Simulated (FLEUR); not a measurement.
# Magnetic state of NaMoO2 from several starts

Does NaMoO2 prefer parallel or opposed moments?

Main program and level: FLEUR MaX-R8.1; PBE; all-electron FLAPW, Dirac cores, scalar-relativistic bands.

## 1. Starting point

It takes space group R-3m (No. 166, trigonal). The conventional cell has a = 3.234 Å, b = 3.234 Å, c = 15.658 Å, α = 90.00°, β = 90.00°, γ = 120.00°. Na has 6 O at 2.42 Å nearest. Mo has 6 O at 2.15 Å nearest. Nearest to O lie 3 Mo at 2.15 Å and 3 Na at 2.42 Å. Farther neighbours and most contacts between anions are not listed.

Coordinates:

```
Na Mo O
1.0
     1.61678    0.93345    5.21932
    -1.61678    0.93345    5.21932
     0.00000   -1.86689    5.21932
Na Mo O
1 1 2
Cartesian
  0.0000 0.0000 7.8290
  0.0000 0.0000 0.0000
  0.0000 0.0000 4.1510
  0.0000 0.0000 11.5070
```

The cell comes from a database of computed structures and need not be the stable phase.

## 2. Run 1 (ferro +)

The parallel start comes first: it shows whether parallel moments hold.

inpgen writes inp.xml from crystal.txt; cutoffs, mixing, functional, smearing and local orbitals are then set in the file. The k list default-1 (kpts.xml, not shown) is a Γ-centred 8×8×8 mesh; where the ranks do not divide the number of points, some are split in two of half the weight.

Input file inp.xml:

```
<?xml version="1.0" encoding="UTF-8" standalone="no"?>
<fleurInput fleurInputVersion="0.39">
   <comment>
      NaMoO2
   </comment>
   <calculationSetup>
      <cutoffs Kmax="4.2" Gmax="14.7" GmaxXC="14.7" numbands="0"/>
      <scfLoop itmax="90" minDistance="0.00002" maxIterBroyd="6" imix="Anderson" alpha="0.05" precondParam="0.0" spinf="2.0" sdNocoIR="T"/>
      <coreElectrons ctail="T" frcor="F" kcrel="0" coretail_lmax="0"/>
      <xcFunctional name="pbe" relativisticCorrections="F"/>
      <magnetism jspins="2"/>
      <soc l_soc="F" theta="0.0" phi="0.0" spav="F"/>
      <expertModes spex="0" secvar="F"/>
      <geometryOptimization l_f="F" forcealpha="1.0" forcemix="BFGS" epsdisp="0.00001" epsforce="0.00001"/>
      <ldaU l_linMix="F" mixParam="0.05" spinf="1.0"/>
   </calculationSetup>
   <cell>
      <bzIntegration valenceElectrons="35.0" mode="gauss" fermiSmearingEnergy="0.00183747">
         <kPointListSelection listName="default-1"/>
         <xi:include xmlns:xi="http://www.w3.org/2001/XInclude" href="kpts.xml"> </xi:include>
      </bzIntegration>
      <xi:include xmlns:xi="http://www.w3.org/2001/XInclude" href="sym.xml"> </xi:include>
      <bulkLattice scale="1.0">
         <bravaisMatrix>
            <row-1>    3.0552627072300593     1.7639567465205421     9.8630793282319598</row-1>
            <row-2>   -3.0552627072300593     1.7639567465205421     9.8630793282319598</row-2>
            <row-3>    0.0000000000000000    -3.5279134928710087     9.8630793282508584</row-3>
         </bravaisMatrix>
      </bulkLattice>
   </cell>
   <atomSpecies>
      <species name="Sodium (Na)" element="Na" atomicNumber="11">
         <mtSphere radius="2.8" gridPoints="925" logIncrement="0.012"/>
         <atomicCutoffs lmax="10" lnonsphr="8"/>
         <electronConfig flipSpins="F">
            <coreConfig>(1s1/2)</coreConfig>
            <valenceConfig>(2s1/2) (2p1/2) (2p3/2) (3s1/2)</valenceConfig>
            <stateOccupation state="(3s1/2)" spinUp="0.500000" spinDown="0.500000"/>
         </electronConfig>
         <energyParameters s="3" p="3" d="3" f="4"/>
         <lo type="SCLO" l="0" n="2" eDeriv="0"/>
         <lo type="SCLO" l="1" n="2" eDeriv="0"/>
      </species>
      <species name="Molybdenum2.000" element="Mo" atomicNumber="42">
         <mtSphere radius="2.53" gridPoints="837" logIncrement="0.015"/>
         <atomicCutoffs lmax="10" lnonsphr="8"/>
         <electronConfig flipSpins="F">
            <coreConfig>(1s1/2) (2s1/2) (2p1/2) (2p3/2) (3s1/2) (3p1/2) (3p3/2) (3d3/2) (3d5/2)</coreConfig>
            <valenceConfig>(4s1/2) (4p1/2) (4p3/2) (5s1/2) (4d3/2) (4d5/2)</valenceConfig>
            <stateOccupation state="(5s1/2)" spinUp="0.5" spinDown="0.5"/>
            <stateOccupation state="(4d3/2)" spinUp="1.0" spinDown="1.0"/>
            <stateOccupation state="(4d5/2)" spinUp="2.5" spinDown="0.5"/>
         </electronConfig>
         <energyParameters s="5" p="5" d="4" f="4"/>
         <lo type="SCLO" l="0" n="4" eDeriv="0"/>
         <lo type="SCLO" l="1" n="4" eDeriv="0"/>
      </species>
      <species name="Oxygen (O)" element="O" atomicNumber="8">
         <mtSphere radius="1.43" gridPoints="473" logIncrement="0.022"/>
         <atomicCutoffs lmax="6" lnonsphr="4"/>
         <electronConfig flipSpins="F">
            <coreConfig>(1s1/2)</coreConfig>
            <valenceConfig>(2s1/2) (2p1/2) (2p3/2)</valenceConfig>
            <stateOccupation state="(2p1/2)" spinUp="0.666667" spinDown="0.666667"/>
            <stateOccupation state="(2p3/2)" spinUp="1.333333" spinDown="1.333333"/>
         </electronConfig>
         <energyParameters s="2" p="2" d="3" f="4"/>
      </species>
   </atomSpecies>
   <atomGroups>
      <atomGroup species="Sodium (Na)">
         <relPos label="                   1">1.000/2.000 1.000/2.000 1.000/2.000</relPos>
         <force calculate="T" relaxXYZ="TTT"/>
      </atomGroup>
      <atomGroup species="Molybdenum2.000">
         <relPos label="                   2">.0000000000 .0000000000 .0000000000</relPos>
         <force calculate="T" relaxXYZ="TTT"/>
      </atomGroup>
      <atomGroup species="Oxygen (O)">
         <relPos label="                   3">.2651039500 .2651039500 .2651039500</relPos>
         <relPos label="                   4">-.2651039500 -.2651039500 -.2651039500</relPos>
         <force calculate="T" relaxXYZ="TTT"/>
      </atomGroup>
   </atomGroups>
   <output dos="F" band="F" slice="F">
      <bandDOS minEnergy="-.5*Htr" maxEnergy="0.5*Htr" sigma="0.015" storeEVData="T"/>
      <plotting iplot="0" polar="F">
         <plot TwoD="T" vec1="  1.0  0.0  0.0" vec2="  0.0  1.0  0.0" vec3="  0.0  0.0  1.0" zero="  0.0  0.0  0.0" file="plot"/>
      </plotting>
      <moessbauerParams electricFieldGradient="F" isomerShift="F" coreHyperfine="F" valenceHyperfine="F"/>
   </output>
</fleurInput>
```

Input file crystal.txt:

```
NaMoO2
&input film=F cartesian=F /
1.61677539801  0.93344571129  5.21931680990
-1.61677539801  0.93344571129  5.21931680990
0.00000000000  -1.86689142249  5.21931680991
1.8897261246
1.0 1.0 1.0

4
11 0.50000000000  0.50000000000  0.50000000000
42 0.00000000000  0.00000000000  0.00000000000 : 2.000
8 0.26510395000  0.26510395000  0.26510395000
8 0.73489605000  0.73489605000  0.73489605000

&kpt div1=8 div2=8 div3=8 gamma=T /
```

Run with:

```console
$ OMP_NUM_THREADS=1 inpgen -f crystal.txt > inpgen.log  # inp.xml is then edited as shown
$ OMP_NUM_THREADS=1 mpirun -n 4 fleur_MPI > fleur.log
```

Output:

```text
Welcome to FLEUR        (www.flapw.de)
      MaX-Release 8.1          (www.max-centre.eu)

 ========== k-point set info ==========
 Selected k-point list: default-1
 k-point list type: mesh
 0 x 0 x 0
 Number of k points: 68

 ------------Calculation Setup---------------------------
 Number of MPI-tasks      :            4
 Number of PE/node        :            4
 Number of OMP-threads    :            1
 k-points in parallel     :            4
 pe's per k-point         :            1
 No of k-point loops      :           17
 Eigenvalue solver        :       lapack
 Number of basis functions:          434
 Approximate size of matrices (H+S) per k-point:         0.003 GB
 --------------------------------------------------------
 Iteration:     1   Distance:      28.44870075 me/bohr^3
 Iteration:     2   Distance:      23.71984188 me/bohr^3
 Iteration:     3   Distance:       9.91403720 me/bohr^3
 Iteration:     4   Distance:       8.85918261 me/bohr^3
 Iteration:     5   Distance:       4.87354090 me/bohr^3
 Iteration:     6   Distance:       4.73469009 me/bohr^3
 Iteration:     7   Distance:       3.82679160 me/bohr^3
 Iteration:     8   Distance:       3.43436372 me/bohr^3
 Iteration:     9   Distance:       3.67240615 me/bohr^3
 Iteration:    10   Distance:       2.57448685 me/bohr^3
[... 35 iterations left out ...]
 Iteration:    46   Distance:       0.00176444 me/bohr^3
 Iteration:    47   Distance:       0.00173444 me/bohr^3
 Iteration:    48   Distance:       0.00041773 me/bohr^3
 Iteration:    49   Distance:       0.00019952 me/bohr^3
 Iteration:    50   Distance:       0.00018626 me/bohr^3
 Iteration:    51   Distance:       0.00008148 me/bohr^3
 Iteration:    52   Distance:       0.00007983 me/bohr^3
 Iteration:    53   Distance:       0.00007134 me/bohr^3
 Iteration:    54   Distance:       0.00003671 me/bohr^3
 Iteration:    55   Distance:       0.00001918 me/bohr^3

 ********************************************************************
 Run finished successfully
 Stop message:
   all done
 ********************************************************************

--- out.xml (last complete iteration) ---
<iteration numberForCurrentRun="   55" overallNumber="   55">
         [... left out ...]
         <FermiEnergy value="0.4040872676" units="Htr"/>
         <valenceDensity>
            <mtCharges spin="1">
               <mtCharge atomType="1" total="4.3415166" s="1.0796792" p="3.1151099" d="0.0928816" f="0.0356514"/>
               <mtCharge atomType="2" total="6.6207168" s="1.1212276" p="3.1250758" d="2.2742855" f="0.0751102"/>
               <mtCharge atomType="3" total="2.3136294" s="0.7126828" p="1.5953293" d="0.0050005" f="0.0005265"/>
            </mtCharges>
            <mtCharges spin="2">
               <mtCharge atomType="1" total="4.3389609" s="1.0805839" p="3.1161870" d="0.0918291" f="0.0335809"/>
               <mtCharge atomType="2" total="5.6890522" s="1.1154119" p="3.1199485" d="1.3593542" f="0.0695987"/>
               <mtCharge atomType="3" total="2.2722077" s="0.7121660" p="1.5560355" d="0.0036529" f="0.0002951"/>
            </mtCharges>
            <spinDependentCharge spin="1" total="18.0631463" interstitial="2.4736540" mtSpheres="15.5894922"/>
            <spinDependentCharge spin="2" total="16.9368537" interstitial="2.3644252" mtSpheres="14.5724285"/>
            <totalCharge value="34.9999999888"/>
         </valenceDensity>
         [... left out ...]
         <allElectronCharges>
            <spinDependentCharge spin="1" total="35.0631463" interstitial="2.4736552" mtSpheres="32.5894911"/>
            <spinDependentCharge spin="2" total="33.9368537" interstitial="2.3644264" mtSpheres="31.5724274"/>
            <totalCharge value="68.9999999839"/>
         </allElectronCharges>
         <magneticMomentsInMTSpheres units="muBohr">
            <globalMagMoment atomType="1" vec="0.00000   0.00000   0.00256"/>
            <localMagMoment atomType="1" vec="0.00000   0.00000   0.00256"/>
            <globalMagMoment atomType="2" vec="0.00000   0.00000   0.93166"/>
            <localMagMoment atomType="2" vec="0.00000   0.00000   0.93166"/>
            <globalMagMoment atomType="3" vec="0.00000   0.00000   0.04142"/>
            <localMagMoment atomType="3" vec="0.00000   0.00000   0.04142"/>
         </magneticMomentsInMTSpheres>
         <moessbauerParams unitsHFF="kG" unitsIS="e/bohr^3" unitsEFG="Htr/bohr^2">
         </moessbauerParams>
         <totalEnergy value="    -4362.5765398722" units="Htr">
            <sumOfEigenvalues value="    -2561.0468670583">
               <coreElectrons value="-2547.9215686165"/>
               <valenceElectrons value="-13.1252984418"/>
            </sumOfEigenvalues>
            <densityCoulombPotentialIntegral value="-6870.2454321875"/>
            <densityEffectivePotentialIntegral value="-7072.2871368556"/>
            <chargeDenXCDenIntegral value="-155.3809463702"/>
            <FockExchangeEnergyValence value="0.0000000000"/>
            <FockExchangeEnergyCore value="0.0000000000"/>
            <atomTypeDependentContributions atomType="1">
               <electronNucleiInteractionDifferentMTs value="195.3517404979"/>
               <MadelungTerm value="-3.0151480828"/>
            </atomTypeDependentContributions>
            <atomTypeDependentContributions atomType="2">
               <electronNucleiInteractionDifferentMTs value="4881.4541597617"/>
               <MadelungTerm value="-20.4558410275"/>
            </atomTypeDependentContributions>
            <atomTypeDependentContributions atomType="3">
               <electronNucleiInteractionDifferentMTs value="173.1088088324"/>
               <MadelungTerm value="-9.9274490034"/>
            </atomTypeDependentContributions>
            <tkbTimesEntropy value="0.0000000000"/>
            <freeEnergy value="-4362.5765398722"/>
            <extrapolationTo0K value="-4362.5765398722"/>
         </totalEnergy>
         <densityConvergence units="me/bohr^3">
            <chargeDensity spin="1" distance="0.0000137875"/>
            <chargeDensity spin="2" distance="0.0000121540"/>
            <overallChargeDensity distance="0.0000175403"/>
            <spinDensity distance="0.0000191825"/>
         </densityConvergence>
      </iteration>
```

It took 2.8 min on 4 MPI ranks of Arm Neoverse V2, shared host; peak memory 0.33 GiB; 11 min of CPU time.

Spin moment in the muffin-tin sphere by atom:

```csv
atom,spin moment in the muffin-tin sphere (μB)
Na1,0.003
Mo2,0.932
O3,0.041
O4,0.041
```

Read from the output:

```
free energy                                                       : -118711.7553 eV
program's band gap on this mesh (in a metal only a level spacing) : 0 eV
magnetization                                                     : 1.126 μB
final state                                                       : ferromagnetic
```

After 55 cycles the largest moment stands at 0.932 μB.

## 3. Order 2, typed as antiferro q=(1/2,1/2,1/2) +-

Another pattern of signs weighs the neighbour shells otherwise.

This order needs a doubled cell of 8 atoms. The mesh is halved along the doubled vector, so that both cells sample the same points. The k list default-1 (kpts.xml, not shown) is a Γ-centred 4×8×8 mesh.

inp.xml: that of step 2 with these lines changed.

```diff
@@ -17,3 +17,3 @@
    <cell>
-      <bzIntegration valenceElectrons="35.0" mode="gauss" fermiSmearingEnergy="0.00183747">
+      <bzIntegration valenceElectrons="70.0" mode="gauss" fermiSmearingEnergy="0.00183747">
          <kPointListSelection listName="default-1"/>
@@ -24,5 +24,5 @@
          <bravaisMatrix>
-            <row-1>    3.0552627072300593     1.7639567465205421     9.8630793282319598</row-1>
-            <row-2>   -3.0552627072300593     1.7639567465205421     9.8630793282319598</row-2>
-            <row-3>    0.0000000000000000    -3.5279134928710087     9.8630793282508584</row-3>
+            <row-1>    6.1105254144412218     3.5279134930599811    19.7261586564450262</row-1>
+            <row-2>   -0.0000000000188973     3.5279134930410843    19.7261586564450262</row-2>
+            <row-3>    3.0552627072111624    -1.7639567463504666    19.7261586564828200</row-3>
          </bravaisMatrix>
@@ -57,2 +57,16 @@
       </species>
+      <species name="Molybdenum-2.000" element="Mo" atomicNumber="42">
+         <mtSphere radius="2.53" gridPoints="837" logIncrement="0.015"/>
+         <atomicCutoffs lmax="10" lnonsphr="8"/>
+         <electronConfig flipSpins="F">
+            <coreConfig>(1s1/2) (2s1/2) (2p1/2) (2p3/2) (3s1/2) (3p1/2) (3p3/2) (3d3/2) (3d5/2)</coreConfig>
+            <valenceConfig>(4s1/2) (4p1/2) (4p3/2) (5s1/2) (4d3/2) (4d5/2)</valenceConfig>
+            <stateOccupation state="(5s1/2)" spinUp="0.5" spinDown="0.5"/>
+            <stateOccupation state="(4d3/2)" spinUp="1.0" spinDown="1.0"/>
+            <stateOccupation state="(4d5/2)" spinUp="0.5" spinDown="2.5"/>
+         </electronConfig>
+         <energyParameters s="5" p="5" d="4" f="4"/>
+         <lo type="SCLO" l="0" n="4" eDeriv="0"/>
+         <lo type="SCLO" l="1" n="4" eDeriv="0"/>
+      </species>
       <species name="Oxygen (O)" element="O" atomicNumber="8">
@@ -71,3 +85,4 @@
       <atomGroup species="Sodium (Na)">
-         <relPos label="                   1">1.000/2.000 1.000/2.000 1.000/2.000</relPos>
+         <relPos label="                   1">-1.000/4.000 1.000/2.000 1.000/2.000</relPos>
+         <relPos label="                   2">1.000/4.000 1.000/2.000 1.000/2.000</relPos>
          <force calculate="T" relaxXYZ="TTT"/>
@@ -75,3 +90,7 @@
       <atomGroup species="Molybdenum2.000">
-         <relPos label="                   2">.0000000000 .0000000000 .0000000000</relPos>
+         <relPos label="                   3">.0000000000 .0000000000 .0000000000</relPos>
+         <force calculate="T" relaxXYZ="TTT"/>
+      </atomGroup>
+      <atomGroup species="Molybdenum-2.000">
+         <relPos label="                   4">1.000/2.000 .0000000000 .0000000000</relPos>
          <force calculate="T" relaxXYZ="TTT"/>
@@ -79,4 +98,9 @@
       <atomGroup species="Oxygen (O)">
-         <relPos label="                   3">.2651039500 .2651039500 .2651039500</relPos>
-         <relPos label="                   4">-.2651039500 -.2651039500 -.2651039500</relPos>
+         <relPos label="                   5">-.1325519750 .2651039500 .2651039500</relPos>
+         <relPos label="                   8">.1325519750 -.2651039500 -.2651039500</relPos>
+         <force calculate="T" relaxXYZ="TTT"/>
+      </atomGroup>
+      <atomGroup species="Oxygen (O)">
+         <relPos label="                   6">.3674480250 .2651039500 .2651039500</relPos>
+         <relPos label="                   7">-.3674480250 -.2651039500 -.2651039500</relPos>
          <force calculate="T" relaxXYZ="TTT"/>
```

Input file crystal.txt:

```
NaMoO2
&input film=F cartesian=F /
3.23355079601  1.86689142259  10.43863361979
-0.00000000001  1.86689142258  10.43863361979
1.61677539800  -0.93344571120  10.43863361981
1.8897261246
1.0 1.0 1.0

8
11 0.75000000000  0.50000000000  0.50000000000
11 0.25000000000  0.50000000000  0.50000000000
42 0.00000000000  0.00000000000  0.00000000000 : 2.000
42 0.50000000000  0.00000000000  0.00000000000 : -2.000
8 0.86744802500  0.26510395000  0.26510395000
8 0.36744802500  0.26510395000  0.26510395000
8 0.63255197500  0.73489605000  0.73489605000
8 0.13255197500  0.73489605000  0.73489605000

&kpt div1=4 div2=8 div3=8 gamma=T /
```

Output:

```text
[banner, memory and clock lines left out]
Welcome to FLEUR        (www.flapw.de)
      MaX-Release 8.1          (www.max-centre.eu)

 ========== k-point set info ==========
 Selected k-point list: default-1
 k-point list type: mesh
 0 x 0 x 0
 Number of k points: 80

 [... set-up left out ...]
 Iteration:     1   Distance:      28.43786814 me/bohr^3
 Iteration:     2   Distance:      23.71493258 me/bohr^3
 Iteration:     3   Distance:       9.87851753 me/bohr^3
 Iteration:     4   Distance:       8.85179990 me/bohr^3
 Iteration:     5   Distance:       4.25763616 me/bohr^3
 Iteration:     6   Distance:       5.07597394 me/bohr^3
 Iteration:     7   Distance:       4.14586402 me/bohr^3
 Iteration:     8   Distance:       2.93026028 me/bohr^3
[... lines left out ...]
 Iteration:    13   Distance:       4.13474364 me/bohr^3
 Iteration:    14   Distance:       3.27718917 me/bohr^3
 Iteration:    15   Distance:       2.11273819 me/bohr^3
 Iteration:    16   Distance:       1.04625596 me/bohr^3
 Iteration:    17   Distance:       1.00485785 me/bohr^3
 Iteration:    18   Distance:       0.52431989 me/bohr^3

--- out.xml (last complete iteration) ---
<iteration numberForCurrentRun="   18" overallNumber="   18">
         [... left out ...]
         <FermiEnergy value="0.4027547776" units="Htr"/>
         [... left out ...]
         <magneticMomentsInMTSpheres units="muBohr">
            <globalMagMoment atomType="1" vec="0.00000   0.00000   0.00006"/>
            <globalMagMoment atomType="2" vec="0.00000   0.00000   2.41233"/>
            <globalMagMoment atomType="3" vec="0.00000   0.00000  -2.41275"/>
            <globalMagMoment atomType="4" vec="0.00000   0.00000  -0.09768"/>
            <globalMagMoment atomType="5" vec="0.00000   0.00000   0.09758"/>
         </magneticMomentsInMTSpheres>
         [... left out ...]
         <totalEnergy value="    -8725.1635313125" units="Htr">
            <sumOfEigenvalues value="    -5120.8992268402">
               <coreElectrons value="-5094.9811177059"/>
               <valenceElectrons value="-25.9181091343"/>
            </sumOfEigenvalues>
         [... left out ...]
            <freeEnergy value="-8725.1635313125"/>
            <extrapolationTo0K value="-8725.1635313125"/>
         </totalEnergy>
         <densityConvergence units="me/bohr^3">
            <chargeDensity spin="1" distance="0.2894503339"/>
            <chargeDensity spin="2" distance="0.3089760356"/>
            <overallChargeDensity distance="0.2891090284"/>
            <spinDensity distance="0.5243198855"/>
         </densityConvergence>
      </iteration>
```

Run time: 8.3 min. Hardware: 4 MPI ranks; peak memory 1.1 GiB.

The run was cut off at its time limit.

After 18 cycles the density distance stands at 0.52 me/bohr³, still falling.

[end of part 1 of 3]

[Logs and program files are shortened in this print: banners, set-up blocks, solver, clock and traceback lines can be left out without a mark of their own.]

[Logs are printed without paths, hosts, clocks, repeated set-up lines and the standing remarks that a program may print on its own settings, such as how far it seeks lower states.]

[Hosts, paths, dates, database ids (printed as entryN), source tags and the programs' standing remarks are cut or masked in the printed files.]

[Where a cell is said to come from a database of computed structures, the database is the Materials Project.]
